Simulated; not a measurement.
# CdH2S2 (model structure): what the settings do to the optical spectrum

How far do the settings move the optical read-outs of CdH2S2 (model structure)? The structure is a model built here, which may or may not match a known phase.

Calculated with an electronic-structure code; DFT, PBE, plane-wave PAW, default files, scalar-relativistic, independent-particle optical response without local fields.

Most raw output is cut from this account.

## 1. Starting point

The cell holds 5 atoms: 1 Cd, 2 S and 2 H. Cell: a = 4.330 Å, b = 4.330 Å, c = 33.753 Å, α = 90.0°, β = 90.0°, γ = 59.1°. All O replaced by S in a single layer of CdH2O2. Vacuum lies along c. The height across the vacuum is the one that the program set for its solve, not the one typed.

## 2. Relaxation

Spectra hang on bond lengths, so the cell is first brought to its minimum.

This step: DFT, PBE, plane-wave PAW, default files, scalar-relativistic, relaxation.

input.yaml reads:

```yaml
crystal:
  lattice:
    - [4.33039271, 0.0, 0.0]
    - [2.22193568, 3.71689425, 0.0]
    - [0.0, 0.0, 20.12061827]
  atoms:
    - { symbol: Cd, position: [0.31739198, 0.32824498, 0.5] }
    - { symbol: S, position: [0.0, 0.0, 0.56778171] }
    - { symbol: S, position: [0.64563695, 0.64563695, 0.43221829] }
    - { symbol: H, position: [0.09091684, 0.91059284, 0.62366516] }
    - { symbol: H, position: [0.73504411, 0.55472011, 0.37633484] }
  periodic: [true, true, false]
kpoints:
  mp_grid: { grid: [7, 7, 1] }
scf:
  occupations: { method: fermi_dirac, width: 0.05 }
hamiltonian:
  xc: pbe
  pseudopotentials: { kind: paw }
output:
  forces: true
  stress: true
relax:
  f_tol: 0.02
  max_steps: 50
  cell: {}
```

Launch:

```bash
$ dft run input.yaml --threads 4 --pin off --max-ram 8192MiB --backend cpu --events-out ev --progress --plain --runs-dir out
```

The job ended after 16 s (4 threads of AMD EPYC 9R45, shared host; peak memory 0.87 GiB; 58 s of CPU time).

With the open boundary the program solves in a cell lengthened to 33.8 Å along the normal; volumes below are of that cell.

Step by step:

```csv
step,energy less that of the first step (eV),largest force component (eV/Å),volume (Å³)
1,0.0000,6.5647,543.27
2,-0.8908,1.8805,535.11
3,-0.8562,1.4708,529.49
4,-0.9948,0.7754,529.54
5,-1.0346,0.2394,524.23
6,-1.0436,0.1421,522.20
7,-1.0533,0.0861,519.91
8,-1.0556,0.2740,516.59
9,-1.0600,0.0088,519.30
10*,-1.0585,0.0090,519.30
```

Relaxation steps marked * repeat the geometry before them on a plane-wave basis chosen anew for their cell, so energy and pressure can jump there. Relaxation step 3 was tried and not accepted.

Forces are held to the 2 operations that the run works with; a distortion that breaks them can't arise in this run.

```csv
cell as run,before,after,change
a (Å),4.330,4.174,-3.6 %
b (Å),4.330,4.174,-3.6 %
γ (°),59.13,62.03,+4.9 %
```

The atoms that moved most (Å, along periodic axes as changes of fractional coordinates times the final cell, across vacuum about the mean position):

```csv
atom,dx,dy,dz,length
H5,-0.129,0.186,-0.117,0.255
H4,-0.093,0.206,0.117,0.255
S3,0.134,-0.091,0.109,0.195
S2,0.010,-0.161,-0.109,0.195
Cd1,0.079,-0.139,0.000,0.160
```

Final coordinates:

```xyz
5
Lattice="4.1725 -0.1055 0.0000 2.0504 3.6355 0.0000 0.0000 0.0000 33.7529" Properties=species:S:1:pos:R:3
Cd    2.0764    1.0205   10.0603
S     0.0096   -0.1613   11.3156
S     4.1513    2.1881    8.8050
H     2.1533    3.5069   12.6655
H     4.0753    2.1248    7.4551
```

The relaxation ends with a largest force component of 0.0090 eV/Å.

## 3. Spectrum

The spectrum is a sum over vertical transitions between filled and empty bands at the fixed density, so many empty bands are needed.

This step: DFT, PBE, plane-wave PAW, default files, scalar-relativistic, independent-particle optical response without local fields.

input.yaml reads:

```yaml
crystal:
  lattice:
    - [4.1725035317, -0.1055021057, 0.0]
    - [2.0503669983, 3.6355070607, 0.0]
    - [0.0, 0.0, 20.21]
  atoms:
    - { symbol: Cd, position: [0.3546367692, 0.2910001828, 0.5] }
    - { symbol: S, position: [0.0237698573, -0.0436843602, 0.562113188] }
    - { symbol: S, position: [0.6893213122, 0.6218670947, 0.437886812] }
    - { symbol: H, position: [0.04145209, 0.9658271006, 0.6289058883] }
    - { symbol: H, position: [0.6798098514, 0.604184862, 0.3710941117] }
kpoints:
  mp_grid: { grid: [7, 7, 1] }
scf:
  occupations: { method: fixed }
hamiltonian:
  xc: pbe
  pseudopotentials: { kind: paw }
output:
  optics:
    e_range: [0, 12]
    de: 0.05
    sigma: 0.1
    nscf_kmesh: { grid: [10, 10, 1] }
    bands: { spectra_wanted_up_to: 12 }
```

It took 15 s on 4 threads; peak memory 1.3 GiB; 56 s of CPU time.

This step gave:

```
static polarisability along x                         : 1.937 Å
onset (0.5 % absorbance, or the direct gap if higher) : 2.684 eV
strongest absorbance peak                             : 5.229 eV
peak absorbance                                       : 16.64 %
least direct gap on the mesh                          : 2.545 eV
bands summed                                          : 59
spectra valid up to                                   : 16.65 eV
program's estimate of the k-sum error in Im epsilon   : 0.15 %
electrons in the f-sum                                : 15.20
```

Table of absorbance of the free sheet by photon energy; read off at these points:

```
photon energy (eV)  E ∥ x (%)  E ∥ y (%)
             2.250          0          0
             2.500     0.0390     0.0688
             2.750      0.709      0.857
             3.000       2.59       2.55
             3.250       2.55       2.55
             3.500       2.40       2.41
             3.750       2.14       2.12
             4.000       4.34       3.92
             4.250       6.23       5.57
             4.500       8.20       8.22
             4.750       7.13       8.14
             5.000       9.01       9.00
             5.250       16.5       16.3
             5.500       9.76       9.15
             5.750       7.42       7.12
             6.000       5.57       5.26
             6.250       5.53       5.55
             6.500       8.35       8.75
             6.750       9.55       10.5
             6.850       10.5       10.6
             7.000       8.80       9.18
             7.250       8.53       8.79
             7.500       7.81       8.03
             7.750       7.34       7.58
             8.000       8.79       8.26
             8.150       9.04       8.56
             8.250       8.56       8.28
             8.500       8.34       7.96
             8.750       7.89       7.65
             9.000       8.87       8.65
             9.250       6.58       6.60
             9.500       7.75       7.24
             9.550       7.89       7.65
             9.750       5.77       6.19
            10.000       6.56       6.18
            10.250       6.25       6.73
            10.500       5.37       5.48
            10.750       4.72       4.48
            11.000       4.65       4.80
            11.250       5.43       5.63
            11.500       7.32       7.74
            11.750       7.82       7.72
            11.800       7.98       7.81
            12.000       7.24       6.95
```

The most distinct maxima of the absorbance of the free sheet (E ∥ x) lie at 5.25, 6.85 and 11.80 eV, the highest at 5.25 eV. 

## 4. Biaxial strain, x +4.0 %, y +4.0 %

Deforming the cell changes overlaps and with them gaps and oscillator strengths.

input.yaml, as its differences from that of step 3:

```diff
@@ -2,4 +2,4 @@
   lattice:
-    - [4.1725035317, -0.1055021057, 0.0]
-    - [2.0503669983, 3.6355070607, 0.0]
+    - [4.339403673, -0.1097221899, 0.0]
+    - [2.1323816782, 3.7809273432, 0.0]
     - [0.0, 0.0, 20.21]
```

Run time: 17 s. Hardware: 4 threads; peak memory 1.4 GiB; 64 s of CPU time.

Numbers from this step:

| Item | Value |
| --- | --- |
| static polarisability along x | 2.002 Å |
| onset (0.5 % absorbance, or the direct gap if higher) | 2.323 eV |
| strongest absorbance peak | 4.835 eV |
| peak absorbance | 16.36 % |
| least direct gap on the mesh | 2.283 eV |
| bands summed | 61 |
| spectra valid up to | 16.34 eV |
| program's estimate of the k-sum error in Im epsilon | 0.04 % |
| electrons in the f-sum | 15.06 |

The atoms keep their fractional positions in the strained cell; they aren't relaxed.

The absorbance of the free sheet, E ∥ x has structure finer than the step of the table below, so its rows give means over 0.5 eV, whole bins alone (the curve runs from 0 to 12 eV). Peaks (eV: height): base run 5.25: 16.5, 6.85: 10.5, 11.80: 7.98; biaxial strain, x +4.0 %, y +4.0 % 4.85: 16.3, 6.75: 9.32, 8.35: 8.98, 11.70: 8.02.

The runs together, line E ∥ x. The absorbance of the free sheet, E ∥ x by photon energy; means over each step:

```csv
photon energy (eV),base run (%),"biaxial strain, x +4.0 %, y +4.0 % (%)"
1.5,0,0
2.0,0,0.0132
2.5,0.169,1.83
3.0,2.11,2.69
3.5,2.37,2.37
4.0,3.94,3.93
4.5,7.55,10.4
5.0,10.4,12.1
5.5,10.5,5.00
6.0,5.86,4.14
6.5,8.13,6.56
7.0,9.35,8.55
7.5,7.78,7.20
8.0,8.45,8.02
8.5,8.19,7.44
9.0,8.13,5.22
9.5,6.83,6.25
10.0,6.35,5.57
10.5,5.38,4.30
11.0,4.87,4.40
11.5,6.93,7.04
```

The static polarisability goes from 1.94 to 2.00 Å, the least direct gap goes from 2.55 to 2.28 eV, the onset goes from 2.68 to 2.32 eV and the strongest peak goes from 5.23 to 4.83 eV, at about the same cost.

## 5. Spin-orbit coupling

Does spin-orbit coupling matter here? It needs spinor wave functions, so it costs several times more.

This step: DFT, PBE, plane-wave PAW, default files, with spin-orbit coupling, independent-particle optical response without local fields.

input.yaml, as its differences from that of step 4:

```diff
@@ -2,4 +2,4 @@
   lattice:
-    - [4.339403673, -0.1097221899, 0.0]
-    - [2.1323816782, 3.7809273432, 0.0]
+    - [4.1725035317, -0.1055021057, 0.0]
+    - [2.0503669983, 3.6355070607, 0.0]
     - [0.0, 0.0, 20.21]
@@ -17,3 +17,6 @@
   xc: pbe
-  pseudopotentials: { kind: paw }
+  pseudopotentials: { kind: paw_fr }
+magnetization:
+  noncollinear: true
+  spin_orbit: true
 output:
```

It took 94 s on 4 threads; peak memory 2.6 GiB; 5.9 min of CPU time.

Read-outs, printed or worked out from the files:

- static polarisability along x: 1.938 Å
- onset (0.5 % absorbance, or the direct gap if higher): 2.679 eV
- strongest absorbance peak: 5.228 eV
- peak absorbance: 16.47 %
- least direct gap on the mesh: 2.543 eV
- bands summed: 117
- spectra valid up to: 16.65 eV
- program's estimate of the k-sum error in Im epsilon: 0.15 %
- electrons in the f-sum: 15.17

The absorbance of the free sheet, E ∥ x has structure finer than the step of the table below, so its rows give means over 0.5 eV, whole bins alone (the curve runs from 0 to 12 eV). Peaks (eV: height): base run 5.25: 16.5, 6.85: 10.5, 11.80: 7.98; spin-orbit coupling 5.25: 16.3, 6.80: 10.4.

The runs together, line E ∥ x. Table of absorbance of the free sheet, E ∥ x by photon energy; means over each step:

```csv
photon energy (eV),base run (%),spin-orbit coupling (%)
2.0,0,0
2.5,0.169,0.176
3.0,2.11,2.10
3.5,2.37,2.37
4.0,3.94,4.00
4.5,7.55,7.56
5.0,10.4,10.4
5.5,10.5,10.5
6.0,5.86,5.91
6.5,8.13,8.32
7.0,9.35,9.10
7.5,7.78,7.78
8.0,8.45,8.43
8.5,8.19,8.18
9.0,8.13,8.14
9.5,6.83,6.82
10.0,6.35,6.35
10.5,5.38,5.46
11.0,4.87,4.94
11.5,6.93,6.84
```

The static polarisability stays at 1.94 Å, the least direct gap hardly moves (2.545 to 2.543 eV), the onset stays at 2.68 eV and the strongest peak stays at 5.23 eV, at 6.5 times the base run's time.

## 6. Cost and result

Times are for 4 threads of AMD EPYC 9R45, shared host. Results by setting:

```csv
no.,run,"onset (0.5 % absorbance, or the direct gap if higher) (eV)",least direct gap on the mesh (eV),static polarisability along x (Å),strongest absorbance peak (eV),time,memory (GiB)
1,spectrum,2.684,2.545,1.937,5.229,15 s,1.3
2,"biaxial strain, x +4.0 %, y +4.0 %",2.323,2.283,2.002,4.835,17 s,1.4
3,spin-orbit coupling,2.679,2.543,1.938,5.228,94 s,2.6
```

## 7. What came out

| Item | Value |
| --- | --- |
| static polarisability along x | 1.94 Å |
| onset (0.5 % absorbance, or the direct gap if higher) | 2.68 eV |
| strongest absorbance peak | 5.23 eV |
| peak absorbance | 16.6 % |

The static polarisability moves most in “biaxial strain, x +4.0 %, y +4.0 %” (+3 %). It changes by under 1 % in “spin-orbit coupling”. In the base run the highest peak of the absorbance is 16.6 % of normally incident light, at 5.23 eV (E ∥ x, up to 12 eV). Across the runs of step 6 the onset (0.5 % absorbance, or the direct gap if higher) runs from 2.32 eV (biaxial strain, x +4.0 %, y +4.0 %) to 2.68 eV (spectrum), while the wall time spans a factor of 6.5. Excitons and phonon-assisted transitions are missing, and so are local fields; PBE gaps are as a rule too small, which pulls the onset down and the polarisability up. In the base run ε includes the program's bounded estimate of what the bands above those summed add. In the base run the cell is 20.2 Å high, and the in-plane polarisability is (ε − 1) times that height over 4π; a run in another cell uses its own height.

[Logs are printed without paths, hosts, clocks, repeated set-up lines and the standing remarks that a program may print on its own settings, such as how far it seeks lower states.]

[Hosts, paths, dates, database ids (printed as entryN), source tags and the programs' standing remarks are cut or masked in the printed files.]
